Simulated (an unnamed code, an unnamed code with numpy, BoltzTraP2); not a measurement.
## CdTe: Seebeck coefficient, 600 K against p-type doping, fitted and tested on a withheld row

System: CdTe, 2 Cd and 2 Te in the cell, space group Cmc2_1. Cell as run: a = 4.524, b = 4.524, c = 7.428 Å, angles 90.0, 90.0, 120.0°, 4 atoms. From the study “Band extrema and thermoelectric coefficients of CdTe”.

Method: DFT LDA, scalar-relativistic, plane waves, PAW (unnamed code). Settings shared by all rows: cutoff 420 eV. Semilocal functionals usually give gaps that are too small, and light masses that are too light along with them. Spin–orbit coupling is left out, which can shift and split bands of the heavier elements.

Boltzmann transport in rigid bands with a constant relaxation time, without phonon drag. Mean of the diagonal.

Computed values, one withheld:

| p-type doping (cm⁻³) | Seebeck coefficient, 600 K (μV/K) |
| --- | --- |
| 1.000e17 | 346.9 |
| 1.000e18 | 615.4 |
| 3.000e18 | 527.6 |
| 1.000e19 | ? |
| 3.000e19 | 332.8 |
| 1.000e20 | 236.2 |
| 3.000e20 | 158.9 |
| 1.000e21 | 90.7 |

**Question.** Choose a law, fit it, and give the withheld Seebeck coefficient, 600 K (p-type doping = 1.000e19 cm⁻³).

**Law.** For a non-degenerate semiconductor the Seebeck coefficient moves by (k/e) ln 10 = 198 μV/K for each decade of carriers, a straight line in log10 n. Only rows with |S| over 200 μV/K (a picked bound, near the onset of degeneracy) and past any maximum of |S| are used. In symbols, S = c0 + c1 log10 n, with Seebeck coefficient, 600 K in μV/K.

**Fit.** Least squares on 3 rows: the means are 19.318 for log10 n and 365.533 for the value; the sums about the means are Sxx = 1.19769 and Sxy = -229.708. So c1 = Sxy/Sxx = -191.793 and c0 = 365.533 − c1 × 19.318 = 4070.59.

| p-type doping (cm⁻³) | log10 n | computed | fit | computed − fit |
| --- | --- | --- | --- | --- |
| 3.000e18 | 18.477 | 527.6 | 526.83 | 0.77 |
| 3.000e19 | 19.477 | 332.8 | 335.04 | -2.24 |
| 1.000e20 | 20 | 236.2 | 234.73 | 1.47 |

The slope is -192 μV/K a decade, 97 % of the non-degenerate 198.

**Prediction.** At p-type doping = 1.000e19 cm⁻³, log10 n = 19, so the law predicts 426.52 μV/K. The computed value is 425.3 μV/K, 1.22 below the prediction (0.3 % of it). The row lies between fitted rows, so this is an interpolation.

Wall times in the study that this comes from, which may hold more runs than are used here (unnamed code, LDA, CdTe, 4 atoms, cutoff 420 eV), all on 2 threads of Intel Xeon Platinum 8488C (Sapphire Rapids), shared host:

| run | k-mesh | dense mesh | runs | wall time |
| --- | --- | --- | --- | --- |
| SCF | 4×4×4 | – | 1 | 3.5 s |
| cell relaxation | 10×10×6 | – | 1 | 2.1 min |
| cell relaxation | 9×9×4 | – | 2 | 26 to 28 s each |
| SCF, dense-mesh levels and bands, from a saved state | 9×9×4 | 18×18×8 | 1 | 80 s |
| SCF and states at listed k-points, from a saved state | 9×9×4 | – | 1 | 25 s |

[Hosts, paths, dates, database ids (printed as entryN), source tags and the programs' standing remarks are cut or masked in the printed files.]
